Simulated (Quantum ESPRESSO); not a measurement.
# AgI: band edges, effective masses and transport, part 2 of 4

Aim: where do the bands of AgI have their extrema, how heavy are electrons and holes, and what Seebeck coefficient follows?

Quantum ESPRESSO 7.5; DFT PBE, scalar-relativistic, plane waves, PseudoDojo norm-conserving pseudopotentials, table sr-pbe-0.4.1-standard.

So far, gap on the ground-state mesh (eV): step 2 (a first look on a coarse mesh) 1.34.

The database entry behind the starting cell differs from later determinations by our own check (about 0.3 % short), so it need not match the best structure at ambient conditions.

## 3. Ground state

The self-consistent density of the unstrained cell, on which its band runs build.

Input file scf.in:

```
&control
   calculation = 'scf'
   prefix = 'x'
   outdir = './tmp'
   pseudo_dir = './pseudo'
   tprnfor = .true.
   tstress = .true.
/
&system
   ibrav = 0
   nat = 2
   ntyp = 2
   ecutwfc = 82.0
   occupations = 'fixed'
   nbnd = 15
/
&electrons
   conv_thr = 1.0d-12
   mixing_beta = 0.7
   electron_maxstep = 100
/
ATOMIC_SPECIES
 Ag    107.8682  Ag.upf
 I     126.9045  I.upf
CELL_PARAMETERS angstrom
     0.000000000    3.236500000    3.236500000
     3.236500000    0.000000000    3.236500000
     3.236500000    3.236500000    0.000000000
ATOMIC_POSITIONS crystal
 Ag     0.000000000   0.000000000   0.000000000
 I      0.750000000   0.750000000   0.750000000
K_POINTS automatic
 8 8 8 0 0 0
```

On the command line:

```console
$ OMP_NUM_THREADS=1 mpirun -n 4 pw.x -nk 4 -in scf.in > scf.out
```

The log of the run:

```text
[banner, memory and clock lines left out]
Program PWSCF v.7.5

     Message from routine setup:
     using ibrav=0 with symmetry is DISCOURAGED, use correct ibrav instead

     G-vector sticks info

     bravais-lattice index     =            0
     lattice parameter (alat)  =       8.6495  a.u.
     unit-cell volume          =     457.5657 (a.u.)^3
     number of atoms/cell      =            2
     number of atomic types    =            2
     number of electrons       =        26.00
     number of Kohn-Sham states=           15
     kinetic-energy cutoff     =      82.0000  Ry
     charge density cutoff     =     328.0000  Ry
     scf convergence threshold =      1.0E-12
     mixing beta               =       0.7000
     number of iterations used =            8  plain     mixing
     Exchange-correlation= PBE
                           (   1   4   3   4   0   0   0)

     celldm(1)=   8.649470  celldm(2)=   0.000000  celldm(3)=   0.000000
     celldm(4)=   0.000000  celldm(5)=   0.000000  celldm(6)=   0.000000

     crystal axes: (cart. coord. in units of alat)
               a(1) = (   0.000000   0.707107   0.707107 )
               a(2) = (   0.707107   0.000000   0.707107 )
               a(3) = (   0.707107   0.707107   0.000000 )

     reciprocal axes: (cart. coord. in units 2 pi/alat)
               b(1) = ( -0.707107  0.707107  0.707107 )
               b(2) = (  0.707107 -0.707107  0.707107 )
               b(3) = (  0.707107  0.707107 -0.707107 )

     PseudoPot. # 1 for Ag read from file:
     ./pseudo/Ag.upf
     Pseudo is Norm-conserving + core correction, Zval = 19.0
     Using radial grid of 1538 points,  6 beta functions with:
                l(1) =   0
                l(2) =   0
                l(3) =   1
                l(4) =   1
                l(5) =   2
                l(6) =   2

     PseudoPot. # 2 for I  read from file:
     ./pseudo/I.upf
     Pseudo is Norm-conserving + core correction, Zval =  7.0
     Using radial grid of 1196 points,  6 beta functions with:
                l(1) =   0
                l(2) =   0
                l(3) =   1
                l(4) =   1
                l(5) =   2
                l(6) =   2

     atomic species   valence    mass     pseudopotential
     Ag               19.00   107.86820     Ag( 1.00)
     I                 7.00   126.90450     I ( 1.00)

     24 Sym. Ops. (no inversion) found

   Cartesian axes

     site n.     atom                  positions (alat units)
         1        Ag     tau(   1) = (   0.0000000   0.0000000   0.0000000  )
         2        I      tau(   2) = (   1.0606602   1.0606602   1.0606602  )

     number of k points=    29
                       cart. coord. in units 2pi/alat
        k(    1) = (   0.0000000   0.0000000   0.0000000), wk =   0.0039062
        k(    2) = (   0.0883883   0.0883883  -0.0883883), wk =   0.0312500
        k(    3) = (   0.1767767   0.1767767  -0.1767767), wk =   0.0312500
        k(    4) = (   0.2651650   0.2651650  -0.2651650), wk =   0.0312500
        k(    5) = (  -0.3535534  -0.3535534   0.3535534), wk =   0.0156250
        k(    6) = (   0.1767767   0.0000000   0.0000000), wk =   0.0234375
        k(    7) = (   0.2651650   0.0883883  -0.0883883), wk =   0.0937500
        k(    8) = (   0.3535534   0.1767767  -0.1767767), wk =   0.0937500
        k(    9) = (  -0.2651650  -0.4419417   0.4419417), wk =   0.0937500
        k(   10) = (  -0.1767767  -0.3535534   0.3535534), wk =   0.0937500
        k(   11) = (  -0.0883883  -0.2651650   0.2651650), wk =   0.0937500
        k(   12) = (   0.0000000  -0.1767767   0.1767767), wk =   0.0468750
        k(   13) = (   0.3535534   0.0000000   0.0000000), wk =   0.0234375
        k(   14) = (   0.4419417   0.0883883  -0.0883883), wk =   0.0937500
        k(   15) = (  -0.1767767  -0.5303301   0.5303301), wk =   0.0937500
        k(   16) = (  -0.0883883  -0.4419417   0.4419417), wk =   0.0937500
[...]
k(   22) = (   0.3535534   0.1767767   0.0000000), wk =   0.0937500
        k(   23) = (  -0.2651650  -0.4419417   0.6187184), wk =   0.1875000
        k(   24) = (  -0.1767767  -0.3535534   0.5303301), wk =   0.0937500
        k(   25) = (  -0.1767767  -0.5303301   0.7071068), wk =   0.0937500
        k(   26) = (  -0.0883883  -0.4419417   0.6187184), wk =   0.1875000
        k(   27) = (   0.0000000  -0.3535534   0.5303301), wk =   0.0937500
        k(   28) = (  -0.7071068   0.1767767  -0.0000000), wk =   0.0468750
        k(   29) = (  -0.7071068   0.3535534   0.0000000), wk =   0.0234375

     Dense  grid:    45863 G-vectors     FFT dimensions: (  50,  50,  50)

     Initial potential from superposition of free atoms

     starting charge      25.9995, renormalised to      26.0000
     Starting wfcs are   14 randomized atomic wfcs +    1 random wfcs

     per-process dynamical memory:    41.7 Mb

     Self-consistent Calculation

     iteration #  1     ecut=    82.00 Ry     beta= 0.70
     Davidson diagonalization with overlap
     ethr =  1.00E-02,  avg # of iterations =  4.7

     Threshold (ethr) on eigenvalues was too large:
     Diagonalizing with lowered threshold

     Davidson diagonalization with overlap
     ethr =  7.76E-05,  avg # of iterations =  4.2

     total energy              =    -335.93892073 Ry
     estimated scf accuracy    <       0.02328946 Ry

     iteration #  2     ecut=    82.00 Ry     beta= 0.70
     Davidson diagonalization with overlap
     ethr =  8.96E-05,  avg # of iterations =  2.0

     total energy              =    -335.94479946 Ry
     estimated scf accuracy    <       0.02289820 Ry

     iteration #  3     ecut=    82.00 Ry     beta= 0.70
     Davidson diagonalization with overlap
     ethr =  8.81E-05,  avg # of iterations =  2.0

     total energy              =    -335.94950462 Ry
     estimated scf accuracy    <       0.00015340 Ry

     iteration #  4     ecut=    82.00 Ry     beta= 0.70
     Davidson diagonalization with overlap
     ethr =  5.90E-07,  avg # of iterations =  3.2

     total energy              =    -335.94953071 Ry
     estimated scf accuracy    <       0.00002186 Ry

     iteration #  5     ecut=    82.00 Ry     beta= 0.70
     Davidson diagonalization with overlap
     ethr =  8.41E-08,  avg # of iterations =  2.0

     total energy              =    -335.94953263 Ry
     estimated scf accuracy    <       0.00000194 Ry

     iteration #  6     ecut=    82.00 Ry     beta= 0.70
     Davidson diagonalization with overlap
     ethr =  7.47E-09,  avg # of iterations =  2.0

     total energy              =    -335.94953336 Ry
     estimated scf accuracy    <       0.00000060 Ry

     iteration #  7     ecut=    82.00 Ry     beta= 0.70
     Davidson diagonalization with overlap
     ethr =  2.29E-09,  avg # of iterations =  2.0

     total energy              =    -335.94953353 Ry
     estimated scf accuracy    <       0.00000003 Ry

     iteration #  8     ecut=    82.00 Ry     beta= 0.70
     Davidson diagonalization with overlap
     ethr =  1.09E-10,  avg # of iterations =  2.0

     total energy              =    -335.94953354 Ry
     estimated scf accuracy    <          1.6E-10 Ry

     iteration #  9     ecut=    82.00 Ry     beta= 0.70
     Davidson diagonalization with overlap
     ethr =  6.14E-13,  avg # of iterations =  3.4

     total energy              =    -335.94953354 Ry
     estimated scf accuracy    <          3.1E-10 Ry

     iteration # 10     ecut=    82.00 Ry     beta= 0.70
     Davidson diagonalization with overlap
     ethr =  6.14E-13,  avg # of iterations =  2.0

     total energy              =    -335.94953354 Ry
     estimated scf accuracy    <          3.2E-12 Ry

     iteration # 11     ecut=    82.00 Ry     beta= 0.70
     Davidson diagonalization with overlap
     ethr =  1.00E-13,  avg # of iterations =  2.0

     End of self-consistent calculation

          k = 0.0000 0.0000 0.0000 (  5769 PWs)   bands (ev):

   -84.8491 -48.3596 -48.3596 -48.3596  -7.0990   1.5016   1.5016   1.5016
     2.6724   2.6724   5.7759   5.7759   5.7759   7.1148  11.5335

          k = 0.0884 0.0884-0.0884 (  5769 PWs)   bands (ev):

   -84.8491 -48.3597 -48.3596 -48.3596  -7.0574   1.4778   1.5292   1.5292
     2.6689   2.6689   5.0829   5.6637   5.6637   7.7374  11.3231

          k = 0.1768 0.1768-0.1768 (  5756 PWs)   bands (ev):

   -84.8491 -48.3598 -48.3596 -48.3596  -6.9540   1.4516   1.5937   1.5937
     2.6702   2.6702   4.0500   5.4029   5.4029   8.3846  11.5013

          k = 0.2652 0.2652-0.2652 (  5732 PWs)   bands (ev):

   -84.8491 -48.3599 -48.3597 -48.3597  -6.8461   1.5003   1.6535   1.6535
     2.6902   2.6902   3.1950   5.1479   5.1479   8.5365  12.0535

          k =-0.3536-0.3536 0.3536 (  5720 PWs)   bands (ev):

   -84.8491 -48.3600 -48.3597 -48.3597  -6.8000   1.5694   1.6763   1.6763
     2.7059   2.7059   2.8265   5.0416   5.0416   8.5314  12.0205

          k = 0.1768 0.0000 0.0000 (  5773 PWs)   bands (ev):

   -84.8491 -48.3597 -48.3596 -48.3596  -7.0435   1.4440   1.5527   1.5527
     2.6479   2.6860   5.1291   5.4853   5.4853   7.9833  10.9290

          k = 0.2652 0.0884-0.0884 (  5764 PWs)   bands (ev):

   -84.8491 -48.3598 -48.3597 -48.3597  -6.9607   1.4059   1.6114   1.6201
     2.6340   2.6977   4.3414   5.1888   5.2752   8.6688  10.7519

          k = 0.3536 0.1768-0.1768 (  5747 PWs)   bands (ev):

   -84.8491 -48.3599 -48.3597 -48.3597  -6.8537   1.4451   1.6710   1.6886
     2.6540   2.7112   3.4537   4.9426   4.9804   8.9908  11.2839

          k =-0.2652-0.4419 0.4419 (  5726 PWs)   bands (ev):

   -84.8491 -48.3600 -48.3597 -48.3597  -6.7862   1.5656   1.7014   1.7168
     2.6911   2.7095   2.8916   4.7177   4.8821   9.0157  11.5258

          k =-0.1768-0.3536 0.3536 (  5736 PWs)   bands (ev):

   -84.8491 -48.3599 -48.3597 -48.3597  -6.8016   1.5793   1.6633   1.6936
     2.6760   2.7036   3.0311   4.6310   5.0483   9.0225  11.6525

          k =-0.0884-0.2652 0.2652 (  5741 PWs)   bands (ev):

   -84.8491 -48.3598 -48.3597 -48.3597  -6.8896   1.4686   1.6314   1.6388
     2.6460   2.7030   3.7276   4.7855   5.3457   8.9226  11.5125

          k = 0.0000-0.1768 0.1768 (  5765 PWs)   bands (ev):

   -84.8491 -48.3597 -48.3597 -48.3596  -6.9951   1.4490   1.5627   1.5839
     2.6483   2.6849   4.5561   5.1881   5.6040   8.3640  11.1219

          k = 0.3536 0.0000 0.0000 (  5758 PWs)   bands (ev):

   -84.8491 -48.3598 -48.3597 -48.3597  -6.9059   1.3223   1.7000   1.7000
     2.6087   2.7192   4.2836   4.8457   4.8457   9.1775  10.0733

          k = 0.4419 0.0884-0.0884 (  5731 PWs)   bands (ev):

   -84.8491 -48.3599 -48.3597 -48.3597  -6.8195   1.3156   1.7872   1.7876
     2.6306   2.7332   3.6762   4.5285   4.5667   9.5402  10.1401

          k =-0.1768-0.5303 0.5303 (  5735 PWs)   bands (ev):

   -84.8491 -48.3599 -48.3598 -48.3597  -6.7520   1.4293   1.8254   1.8605
     2.7016   2.7227   3.0383   4.1945   4.5076   9.6238  10.8489

          k =-0.0884-0.4419 0.4419 (  5736 PWs)   bands (ev):

   -84.8491 -48.3599 -48.3598 -48.3597  -6.7452   1.5692   1.7921   1.8271
     2.6233   2.6797   3.0176   3.9770   4.7102   9.7116  11.2283

          k = 0.0000-0.3536 0.3536 (  5756 PWs)   bands (ev):

[...]
k = 0.5303-0.0000 0.0000 (  5726 PWs)   bands (ev):

[...]
k =-0.0884-0.6187 0.6187 (  5721 PWs)   bands (ev):

[...]
k = 0.0000-0.5303 0.5303 (  5740 PWs)   bands (ev):

[...]
k =-0.7071 0.0000 0.0000 (  5738 PWs)   bands (ev):

[...]
k = 0.3536 0.1768 0.0000 (  5737 PWs)   bands (ev):

   -84.8491 -48.3598 -48.3597 -48.3597  -6.8757   1.3956   1.6777   1.6973
     2.6287   2.7157   3.8765   4.5801   5.1038   9.3108  10.6508

          k =-0.2652-0.4419 0.6187 (  5725 PWs)   bands (ev):

   -84.8491 -48.3599 -48.3597 -48.3597  -6.7882   1.4955   1.6988   1.7943
     2.6633   2.7092   3.2416   4.2534   4.8230   9.6395  11.1403

          k =-0.1768-0.3536 0.5303 (  5720 PWs)   bands (ev):

   -84.8491 -48.3600 -48.3598 -48.3597  -6.7511   1.6050   1.6827   1.8574
     2.6383   2.7198   2.9240   4.2011   4.6622   9.6740  11.2002

          k =-0.1768-0.5303 0.7071 (  5727 PWs)   bands (ev):

   -84.8491 -48.3599 -48.3598 -48.3597  -6.7530   1.3452   1.8308   1.9124
     2.6871   2.7286   3.3290   4.0405   4.3878   9.9345  10.1418

          k =-0.0884-0.4419 0.6187 (  5732 PWs)   bands (ev):

   -84.8491 -48.3599 -48.3598 -48.3597  -6.7158   1.4821   1.8153   1.9900
     2.6444   2.7854   3.0002   3.7959   4.2863  10.0912  10.8393

          k = 0.0000-0.3536 0.5303 (  5730 PWs)   bands (ev):

   -84.8491 -48.3599 -48.3598 -48.3597  -6.7307   1.5892   1.7098   1.9438
     2.6181   2.7103   3.1045   3.7783   4.5015  10.1432  11.1847

          k =-0.7071 0.1768-0.0000 (  5740 PWs)   bands (ev):

   -84.8491 -48.3600 -48.3598 -48.3598  -6.7011   1.3295   1.9502   2.0133
     2.7129   2.8818   2.9798   3.7923   4.0572   9.9405  10.0192

          k =-0.7071 0.3536 0.0000 (  5708 PWs)   bands (ev):

   -84.8491 -48.3599 -48.3598 -48.3598  -6.7008   1.5647   1.7714   2.0106
     2.6089   2.9020   3.0005   3.5930   4.1216  10.5643  10.9956

     highest occupied, lowest unoccupied level (ev):     5.7759    7.1148

!    total energy              =    -335.94953354 Ry
     estimated scf accuracy    <          6.4E-13 Ry

     The total energy is the sum of the following terms:
     one-electron contribution =    -234.81748950 Ry
     hartree contribution      =     124.30693152 Ry
     xc contribution           =     -54.32430308 Ry
     ewald contribution        =    -171.11467248 Ry

     convergence has been achieved in  11 iterations

     Forces acting on atoms (cartesian axes, Ry/au):

     atom    1 type  1   force =    -0.00000000    0.00000000   -0.00000000
     atom    2 type  2   force =     0.00000000   -0.00000000    0.00000000

     Total force =     0.000000     Total SCF correction =     0.000000

     Computing stress (Cartesian axis) and pressure

          total   stress  (Ry/bohr**3)                   (kbar)     P=       22.45
   0.00015261  -0.00000000  -0.00000000           22.45       -0.00       -0.00
  -0.00000000   0.00015261   0.00000000           -0.00       22.45        0.00
  -0.00000000   0.00000000   0.00015261           -0.00        0.00       22.45

     XML data file, charge density, pseudopotentials, collected wavefunctions
```

Run time: 14 s. Hardware: 4 MPI ranks of Arm Neoverse V2, shared host; peak memory 0.1 GiB.

Numbers from this step:

```
free energy                  : -4570.8263 eV
energy per atom              : -2285.4131 eV
pressure                     : 2.245 GPa
gap on the ground-state mesh : 1.339 eV
```

At this level the gap is 1.34 eV on the k-mesh of the self-consistent run, which can miss the band edges.

(Part 2 of 4 ends here.)

[Launcher and loader lines and one remark on files are left out of these logs.]

[Logs are printed without paths, hosts, clocks, repeated set-up lines and the standing remarks that a program may print on its own settings, such as how far it seeks lower states.]

[Hosts, paths, dates, database ids (printed as entryN), source tags and the programs' standing remarks are cut or masked in the printed files.]
